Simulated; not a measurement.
# The valence band of Eu as photoemission sees it, part 2 of 4

What would valence photoemission of Eu look like, and what sets its shape?

DFT, PBE, plane-wave PAW, default files, scalar-relativistic (the session's first sound run).

So far. Step 2 (Self-consistent run, DOS and bands): At the Fermi level the DOS is 1.51 states/eV a cell, and on the broadened curves Eu 5d holds 81 % of the total there.

The database entry behind the starting cell differs from later determinations by our own check (about 0.5 % long), so it need not match the best structure at ambient conditions.

## (3) With spin–orbit coupling

This step: DFT, PBE, plane-wave PAW, default files, with spin-orbit coupling.

Spin–orbit coupling splits and shifts levels of heavy atoms, so the bands are solved again with spinors.

File input.yaml:

```yaml
crystal:
  lattice:
    - [-2.303, 2.303, 2.303]
    - [2.303, -2.303, 2.303]
    - [2.303, 2.303, -2.303]
  atoms:
    - { symbol: Eu, position: [0.0, 0.0, 0.0], spin: 7.0, spin_axis: [0, 0, 1] }
magnetization:
  noncollinear: true
  spin_orbit: true
kpoints:
  mp_grid: { grid: [12, 12, 12] }
  band_path:
    path:
      - [[0.0, 0.0, 0.0], [0.5, -0.5, 0.5], [0.0, 0.0, 0.5], [0.0, 0.0, 0.0], [0.25, 0.25, 0.25], [0.5, -0.5, 0.5]]
      - [[0.25, 0.25, 0.25], [0.0, 0.0, 0.5]]
    npoints: 15
scf:
  occupations: { method: fermi_dirac, width: 0.05 }
  n_extra_bands: 16
hamiltonian:
  xc: pbe
  pseudopotentials: { kind: paw_fr }
output:
  forces: true
  stress: true
  dos:
    projected: true
    de: 0.05
    e_range: [-36, 12]
    nscf_kmesh: { grid: [22, 22, 22] }
    method: { smearing: { sigma: 0.08, scheme: gaussian } }
  fatbands: true
```

Launch:

```bash
> dft run input.yaml --threads 2 --pin off --max-ram 4096MiB --backend cpu --events-out ev --progress --plain --runs-dir out
```

Numbers of over 12 decimals in the logs are rounded to 6 here.

Output:

```text
Warning: output.stress: scf.convergence.dr2_threshold = 1e-7 eV (the SCF's general default) is looser than the 1e-10 eV advised for a printed stress (1e-10 eV for each atom of the cell: 1). What an SCF threshold leaves in a stress goes as its square root, and in the free energy as the threshold itself, and one threshold admits the most on a small cell: [figures from the program's tests cut] Set scf.convergence.dr2_threshold to 1e-10 eV or tighter. The threshold is an SCF's pass mark: one that does not reach it within its budget of iterations ends unconverged, or closes short of it on a stop that the run arms, and scf.convergence.dr2_threshold's page says what that costs each kind of run
[...]
Crystal: 1 atoms, lattice volume = 48.859 Å³
Basis set: ecut = 420 eV, 959 PW (Γ), exchange–correlation on 54×54×54 points (8 copies of the dense FFT grid, shifted against one another)
Bands: 33, of which v1, the nominal top of the filled ones, is band 17 counted from 1 (16 counted from 0)
Symmetry: 8 space group operations + 8 with time reversal
[...]
k-points: 163 of 1728 (time reversal used)
Projection manifold: j_resolved (fully-relativistic pseudo-atomic orbitals)
[...]
Starting moments: Σ|m| = 7 μB on 1 of 1 site
[...]
SCF iter   1: F=—  HF=-8773.943465 eV  |F-HF|=—  |Δ(HF+E_count)|=         —  Δρ=5.01e-1  dr2=2.74e0  dr2_m=2.82e1  ethr=3.10e-3  |M|=7.86e0 ∫|m|=7.86e0 μB  |m|>n=0.0e0 m-floor=0.0e0 τ_xc=0.0e0 mc-row=0.0e0  β_m=1.00  ⟨swp⟩=7.4  Hψ=30230  notcnv=0  defer=23
[...]
spin=Noncollinear: Kerker preconditioning applied to the charge; magnetization (m_x, m_y, m_z) channels mix plain (no charge-response kernel on spin).
SCF iter   2: F=—  HF=-8767.087077 eV  |F-HF|=—  |Δ(HF+E_count)|=    6.86e0  Δρ=7.02e-2  dr2=4.19e-1  dr2_m=5.52e-1  ethr=3.10e-3  |M|=7.64e0 ∫|m|=7.64e0 μB  |m|>n=3.0e-3 m-floor=3.0e-3 τ_xc=7.9e-4 mc-row=3.0e-3  β_m=1.00  ⟨swp⟩=3.6  Hψ=16974  notcnv=0  defer=320
[...]
SCF iter  11: F=—  HF=-8775.670967 eV  |F-HF|=—  |Δ(HF+E_count)|=   1.73e-2  Δρ=2.38e-3  dr2=1.72e-3  dr2_m=6.36e-4  ethr=1.18e-5  |M|=7.31e0 ∫|m|=7.31e0 μB  |m|>n=0.0e0 m-floor=0.0e0 τ_xc=1.0e-3 mc-row=0.0e0  β_m=0.30  ⟨swp⟩=2.8  Hψ=9321  notcnv=0  defer=1215
[...]
spin-set hold released at iteration 11 (site moments contracting): the magnetisation degrees of freedom join the quasi-Newton model from the next iteration; the mixer history was flushed
SCF iter  12: F=—  HF=-8775.679217 eV  |F-HF|=—  |Δ(HF+E_count)|=   8.25e-3  Δρ=1.72e-3  dr2=1.15e-3  dr2_m=1.77e-4  ethr=1.01e-5  |M|=7.32e0 ∫|m|=7.32e0 μB  |m|>n=0.0e0 m-floor=0.0e0 τ_xc=1.0e-3 mc-row=0.0e0  β_m=0.65  ⟨swp⟩=2.3  Hψ=8524  notcnv=0  defer=1224
[...]
SCF iter  18: F=-8775.687461 eV  HF=-8775.687461 eV  |F-HF|=6.72e-9  |Δ(HF+E_count)|=   7.70e-7  Δρ=4.90e-6  dr2=9.60e-9  dr2_m=2.73e-9  ethr=3.88e-10  |M|=7.30e0 ∫|m|=7.30e0 μB  |m|>n=0.0e0 m-floor=0.0e0 τ_xc=1.0e-3 mc-row=0.0e0  ⟨swp⟩=5.0  Hψ=23990  notcnv=0
SCF 1 converged in 18 iterations: F = -8775.687461 eV  dr2 = 9.60e-9
[...]
NSCF: frozen V_eff on 92 k-points
[...]
SCF converged after 18 iterations
Magnetization: |M| = 7.2991 μB,  M = (-0.0000, -0.0000, +7.2991) μB
Absolute magnetization: 7.2992 μB (∫|m|, with the PAW one-centre terms)
  site 0: m = (-0.0000, -0.0000, +7.0311) μB, |m| = 7.0311 μB  (R = 1.65 Å)
Free energy (F): -8775.687461 eV
[...]
Internal energy: -8775.671272 eV  (E = F + TS)
E sigma→0 (E₀):  -8775.679367 eV
Entropy (-TS):   -0.016190 eV (-16.190 meV/atom)
Fermi energy:    7.633022 eV
[...]
--- Stress (GPa, compression-positive) ---
       -1.744924       0.000000       0.000000
        0.000000      -1.744924       0.000000
        0.000000       0.000000      -1.738771
  P = ⅓ Tr σ = -1.7429 GPa (-17.429 kbar)
--- Band table (eV; the first three rows and the last of 163) ---
  k-point 0: bands = [... 13 lower, 7.1721, 7.1954, 7.3197, 7.3934, 9.2866, 9.3238, 9.3804, 10.2152, ... 12 higher]
  k-point 1: bands = [... 13 lower, 7.1698, 7.1912, 7.3133, 7.3915, 9.2272, 9.2770, 9.4846, 10.1195, ... 12 higher]
  k-point 2: bands = [... 13 lower, 7.1642, 7.1810, 7.3021, 7.3870, 8.9854, 9.0493, 9.7744, 9.8204, ... 12 higher]
  k-point 162: bands = [... 13 lower, 7.0810, 7.2548, 7.3143, 7.3911, 7.5820, 7.5829, 11.1997, 11.2153, ... 12 higher]
```

The job ended after 3.1 min (2 threads of Arm Neoverse V2, shared host; peak memory 1.3 GiB; 6.1 min of CPU time).

Numbers from this step:

```
free energy                                    : -8775.6875 eV
energy at zero smearing                        : -8775.6794 eV
smearing term TS                               : 0.01619 eV
Fermi energy                                   : 7.633 eV
magnetization                                  : 7.299 μB
absolute magnetization                         : 7.299 μB
symmetry operations                            : 8
pressure                                       : -1.743 GPa
share of occupied states in no projected shell : 0.0025 of the occupied states in the window
DOS at the Fermi level                         : 1.659 states/eV/cell
```

The electronic bands at the labelled points (eV, zero at the Fermi level; # counts the bands kept):

| point | #6 | #7 | #8 | #9 | #10 | #11 | #12 | #13 |
| --- | --- | --- | --- | --- | --- | --- | --- | --- |
| Γ | -0.47 | -0.44 | -0.32 | -0.24 | 1.65 | 1.69 | 1.74 | 2.58 |
| 0.47 of the way | -0.51 | -0.48 | -0.35 | -0.27 | 0.95 | 1.54 | 1.67 | 1.68 |
| H | -0.56 | -0.38 | -0.32 | -0.25 | -0.06 | -0.06 | 3.56 | 3.58 |
| 0.47 of the way | -0.50 | -0.33 | -0.33 | -0.14 | 0.13 | 0.41 | 1.75 | 1.81 |
| N | -0.48 | -0.44 | -0.32 | -0.27 | 0.44 | 0.50 | 1.14 | 1.33 |
| 0.47 of the way | -0.48 | -0.47 | -0.34 | -0.26 | 0.92 | 0.98 | 1.60 | 1.79 |
| Γ | -0.47 | -0.44 | -0.32 | -0.24 | 1.65 | 1.69 | 1.74 | 2.58 |
| 0.53 of the way | -0.51 | -0.44 | -0.35 | -0.26 | 0.57 | 0.60 | 1.30 | 1.33 |
| P | -0.35 | -0.28 | -0.06 | -0.01 | 0.07 | 0.72 | 0.81 | 0.88 |
| 0.53 of the way | -0.42 | -0.31 | -0.17 | -0.10 | 0.41 | 0.50 | 0.57 | 0.98 |
| H | -0.56 | -0.38 | -0.32 | -0.25 | -0.06 | -0.06 | 3.56 | 3.58 |
| jump to P | -0.35 | -0.28 | -0.06 | -0.01 | 0.07 | 0.72 | 0.81 | 0.88 |
| 0.47 of the way | -0.43 | -0.33 | -0.28 | -0.12 | 0.17 | 0.26 | 0.90 | 1.05 |
| N | -0.48 | -0.44 | -0.32 | -0.27 | 0.44 | 0.50 | 1.14 | 1.33 |

Of the projections kept (Eu s, Eu d, Eu f, not projected), the largest for each band there; the rest of the weight can lie on other orbitals:

| point | #6 | #7 | #8 | #9 | #10 | #11 | #12 | #13 |
| --- | --- | --- | --- | --- | --- | --- | --- | --- |
| Γ | Eu f 1.00 | Eu f 1.00 | Eu f 1.00 | Eu f 1.00 | Eu d 1.00 | Eu d 1.00 | Eu d 1.00 | Eu d 1.00 |
| H | Eu f 1.00 | Eu f 1.00 | Eu f 1.00 | Eu f 1.00 | Eu d 1.00 | Eu d 1.00 | Eu f 0.56 | Eu f 0.50 |
| N | Eu f 1.00 | Eu f 0.98 | Eu f 1.00 | Eu f 0.97 | not projected 0.94 | Eu d 1.00 | not projected 0.96 | Eu d 1.00 |
| Γ | Eu f 1.00 | Eu f 1.00 | Eu f 1.00 | Eu f 1.00 | Eu d 1.00 | Eu d 1.00 | Eu d 1.00 | Eu d 1.00 |
| P | Eu f 1.00 | Eu f 0.85 | Eu d 0.79 | Eu d 0.92 | Eu d 0.94 | Eu d 0.94 | Eu d 0.94 | Eu d 0.94 |
| H | Eu f 1.00 | Eu f 1.00 | Eu f 1.00 | Eu f 1.00 | Eu d 1.00 | Eu d 1.00 | Eu f 0.56 | Eu f 0.50 |

Side by side:

| quantity | this run | base run | difference |
| --- | --- | --- | --- |
| DOS at the Fermi level (states/eV/cell) | 1.6587 | 1.5102 | 0.149 |

Of the bands kept, 3 cross the Fermi level on this path (spinor bands, one electron each).

## (4) With a Hubbard U

This step: DFT, PBE+U, plane-wave PAW, default files, scalar-relativistic.

Semilocal functionals spread d and f electrons too much; a Hubbard U localises them.

File input.yaml:

```yaml
crystal:
  lattice:
    - [-2.303, 2.303, 2.303]
    - [2.303, -2.303, 2.303]
    - [2.303, 2.303, -2.303]
  atoms:
    - { symbol: Eu, position: [0.0, 0.0, 0.0], spin: 7.0 }
magnetization:
  spin_polarized: true
kpoints:
  mp_grid: { grid: [12, 12, 12] }
  band_path:
    path:
      - [[0.0, 0.0, 0.0], [0.5, -0.5, 0.5], [0.0, 0.0, 0.5], [0.0, 0.0, 0.0], [0.25, 0.25, 0.25], [0.5, -0.5, 0.5]]
      - [[0.25, 0.25, 0.25], [0.0, 0.0, 0.5]]
    npoints: 15
scf:
  occupations: { method: fermi_dirac, width: 0.05 }
  n_extra_bands: 8
hamiltonian:
  xc: pbe
  pseudopotentials: { kind: paw }
  hubbard: [{ species: Eu, l: f, u_eff: 6 }]
output:
  forces: true
  stress: true
  dos:
    projected: true
    de: 0.05
    e_range: [-36, 12]
    nscf_kmesh: { grid: [22, 22, 22] }
  fatbands: true
```

Output:

```text
[...]
Crystal: 1 atoms, lattice volume = 48.859 Å³
Basis set: ecut = 420 eV, 959 PW (Γ), exchange–correlation on 54×54×54 points (8 copies of the dense FFT grid, shifted against one another)
Bands: 18, of which v1, the nominal top of the filled ones, is band 9 counted from 1 (8 counted from 0)
Symmetry: 48 space group operations
[...]
k-points: 72 of 1728
[...]
SCF iter   1: F=—  HF=-8764.436629 eV  |F-HF|=—  |Δ(HF+E_count)|=         —  Δρ=6.24e-2 (↑6.24e-2 ↓3.11e-2)  dr2=1.81e0  dr2_m=5.63e-1  M=7.168 μB ∫|m|=7.168 μB  β_m=0.30  ethr=3.10e-3  ⟨swp⟩=5.1  Hψ=11394  notcnv=0  defer=6
[...]
SCF iter   7: F=—  HF=-8766.303944 eV  |F-HF|=—  |Δ(HF+E_count)|=   1.06e-4  Δρ=1.35e-4 (↑1.35e-4 ↓8.23e-5)  dr2=6.79e-6  dr2_m=3.57e-6  M=7.352 μB ∫|m|=7.352 μB  β_m=0.97  ethr=3.32e-7  ⟨swp⟩=2.0  Hψ=4495  notcnv=0
Bands: 17, of which v1, the nominal top of the filled ones, is band 9 counted from 1 (8 counted from 0)
[...]
SCF iter   1: F=—  HF=-8766.303945 eV  |F-HF|=—  |Δ(HF+E_count)|=         —  Δρ=1.17e-4 (↑1.17e-4 ↓8.15e-5)  dr2=4.72e-6  dr2_m=3.10e-6  M=7.352 μB ∫|m|=7.352 μB  ethr=4.43e-8  ⟨swp⟩=1.9  Hψ=18363  notcnv=0
iteration 1: the SCF starts in the orbital order of the open f shells that the search before it chose, by its bands or by converging an SCF in each of two, with that order's moments; no other order was found more than 0.2 meV higher (one found slightly lower counts as degenerate)
[...]
SCF iter   2: F=—  HF=-8766.303970 eV  |F-HF|=—  |Δ(HF+E_count)|=   2.49e-5  Δρ=1.38e-4 (↑1.38e-4 ↓5.16e-5)  dr2=9.77e-6  dr2_m=2.33e-6  M=7.356 μB ∫|m|=7.356 μB  β_m=0.30  ethr=2.78e-8  ⟨swp⟩=2.0  Hψ=3742  notcnv=0
[...]
SCF iter   5: F=-8766.303980 eV  HF=-8766.303980 eV  |F-HF|=4.88e-7  |Δ(HF+E_count)|=   7.03e-6  Δρ=1.53e-5 (↑1.53e-5 ↓1.48e-5)  dr2=9.08e-9  dr2_m=9.86e-8  M=7.362 μB ∫|m|=7.362 μB  ethr=5.88e-10  ⟨swp⟩=7.3  Hψ=11974  notcnv=0
SCF 1 converged in 5 iterations: F = -8766.303980 eV  dr2 = 9.08e-9
[...]
SCF converged after 12 iterations (7 of them in the search for the orbital order of the open f shells)
Magnetization: 7.3617 μB (12.1808 up, 4.8192 down)
Absolute magnetization: 7.3617 μB (∫|ρ↑−ρ↓|, with the PAW one-centre terms)
[...]
Per-site moments (μB) at R_I (Å): [(7.142073, 1.645427)]
Free energy (F): -8766.303980 eV
[...]
Internal energy: -8766.292263 eV  (E = F + TS)
E sigma→0 (E₀):  -8766.298122 eV
Entropy (-TS):   -0.011717 eV (-11.717 meV/atom)
Fermi energy:    7.650901 eV
[...]
--- Stress (GPa, compression-positive) ---
       -0.333402       0.000000       0.000000
       -0.000000      -0.333402       0.000000
        0.000000      -0.000000      -0.333402
  P = ⅓ Tr σ = -0.3334 GPa (-3.334 kbar)
--- Band table (eV; the first three rows and the last of 144) ---
  k-point 0 ↑: bands = [... 5 lower, 4.7137, 4.7137, 4.7137, 4.8597, 4.8597, 4.8597, 4.9086, 9.4951, ... 4 higher]
  k-point 1 ↑: bands = [... 5 lower, 4.7170, 4.7194, 4.7216, 4.8534, 4.8563, 4.8577, 4.9003, 9.3916, ... 4 higher]
  k-point 2 ↑: bands = [... 5 lower, 4.7239, 4.7354, 4.7434, 4.8375, 4.8465, 4.8488, 4.8849, 9.1310, ... 4 higher]
  k-point 71 ↓: bands = [... 5 lower, 7.6023, 12.5176, 12.5176, 12.5176, 13.7241, 13.7241, 13.7241, 15.2257, ... 4 higher]
Occupation matrices written to <dir>
```

Wall time 16 s (2 threads); peak memory 0.58 GiB.

Numbers from this step:

```yaml
free_energy: -8766.3040 eV
energy_at_zero_smearing: -8766.2981 eV
smearing_term_ts: 0.01172 eV
fermi_energy: 7.651 eV
magnetization: 7.362 μB
absolute_magnetization: 7.362 μB
site_moments: 7.142 μB
symmetry_operations: 48
pressure: -0.3334 GPa
share_of_occupied_states_in_no_projected_shell: 0.002 of the occupied states in the window
dos_at_the_fermi_level: 1.224 states/eV/cell
```

The electronic bands at the labelled points (eV, zero at the Fermi level; # counts the bands kept):

| point | up #8 | up #9 | up #10 | up #11 | down #1 | down #2 | down #3 | down #4 |
| --- | --- | --- | --- | --- | --- | --- | --- | --- |
| Γ | -2.75 | 1.83 | 1.83 | 1.83 | -3.48 | 2.75 | 2.75 | 2.75 |
| 0.47 of the way | -2.21 | 0.97 | 1.79 | 1.79 | -1.51 | 1.68 | 2.57 | 2.57 |
| H | -0.80 | -0.80 | 4.31 | 4.31 | -0.06 | -0.06 | 4.86 | 4.86 |
| 0.47 of the way | -0.56 | -0.32 | 1.84 | 1.93 | 0.15 | 0.42 | 2.53 | 2.70 |
| N | -1.50 | 0.48 | 0.61 | 3.16 | -0.83 | 1.19 | 1.40 | 4.24 |
| 0.47 of the way | -2.78 | 0.98 | 1.09 | 3.08 | -2.16 | 1.71 | 1.89 | 4.13 |
| Γ | -2.75 | 1.83 | 1.83 | 1.83 | -3.48 | 2.75 | 2.75 | 2.75 |
| 0.53 of the way | -2.23 | 0.66 | 0.66 | 3.45 | -1.56 | 1.40 | 1.40 | 4.56 |
| P | 0.08 | 0.08 | 0.08 | 3.32 | 0.82 | 0.82 | 0.82 | 3.91 |
| 0.53 of the way | -0.18 | -0.18 | 0.41 | 3.37 | 0.56 | 0.56 | 1.06 | 4.28 |
| H | -0.80 | -0.80 | 4.31 | 4.31 | -0.06 | -0.06 | 4.86 | 4.86 |
| jump to P | 0.08 | 0.08 | 0.08 | 3.32 | 0.82 | 0.82 | 0.82 | 3.91 |
| 0.47 of the way | -0.78 | 0.23 | 0.31 | 3.48 | -0.10 | 0.96 | 1.06 | 4.53 |
| N | -1.50 | 0.48 | 0.61 | 3.16 | -0.83 | 1.19 | 1.40 | 4.24 |

Of the projections kept (Eu s, Eu d, Eu f, not projected), the largest for each band there; the rest of the weight can lie on other orbitals:

| point | up #8 | up #9 | up #10 | up #11 | down #1 | down #2 | down #3 | down #4 |
| --- | --- | --- | --- | --- | --- | --- | --- | --- |
| Γ | Eu f 1.00 | Eu d 1.00 | Eu d 1.00 | Eu d 1.00 | Eu s 1.00 | Eu d 1.00 | Eu d 1.00 | Eu d 1.00 |
| H | Eu d 1.00 | Eu d 1.00 | not projected 1.00 | not projected 1.00 | Eu d 1.00 | Eu d 1.00 | not projected 0.92 | not projected 0.92 |
| N | Eu d 0.81 | not projected 0.99 | Eu d 1.00 | Eu d 0.92 | Eu d 0.79 | not projected 0.99 | Eu d 1.00 | Eu d 0.90 |
| Γ | Eu f 1.00 | Eu d 1.00 | Eu d 1.00 | Eu d 1.00 | Eu s 1.00 | Eu d 1.00 | Eu d 1.00 | Eu d 1.00 |
| P | Eu d 0.95 | Eu d 0.95 | Eu d 0.95 | Eu s 0.99 | Eu d 0.93 | Eu d 0.93 | Eu d 0.93 | Eu s 0.94 |
| H | Eu d 1.00 | Eu d 1.00 | not projected 1.00 | not projected 1.00 | Eu d 1.00 | Eu d 1.00 | not projected 0.92 | not projected 0.92 |

The two runs compared:

| quantity | this run | base run | difference |
| --- | --- | --- | --- |
| DOS at the Fermi level (states/eV/cell) | 1.2238 | 1.5102 | -0.286 |

Of the bands kept, 5 cross the Fermi level on this path, both spins counted.

[end of part 2 of 4]

[Logs are printed without paths, hosts, clocks, repeated set-up lines and the standing remarks that a program may print on its own settings, such as how far it seeks lower states.]

[Hosts, paths, dates, database ids (printed as entryN), source tags and the programs' standing remarks are cut or masked in the printed files.]

[Maps of the electrostatic potential energy from the program leave out the sawtooth potential of an applied field or a dipole correction, so their vacuum need not be flat; work functions include it.]

[Peak lists hold at most the 14 tallest peaks of each spectrum; further lines can be left out.]
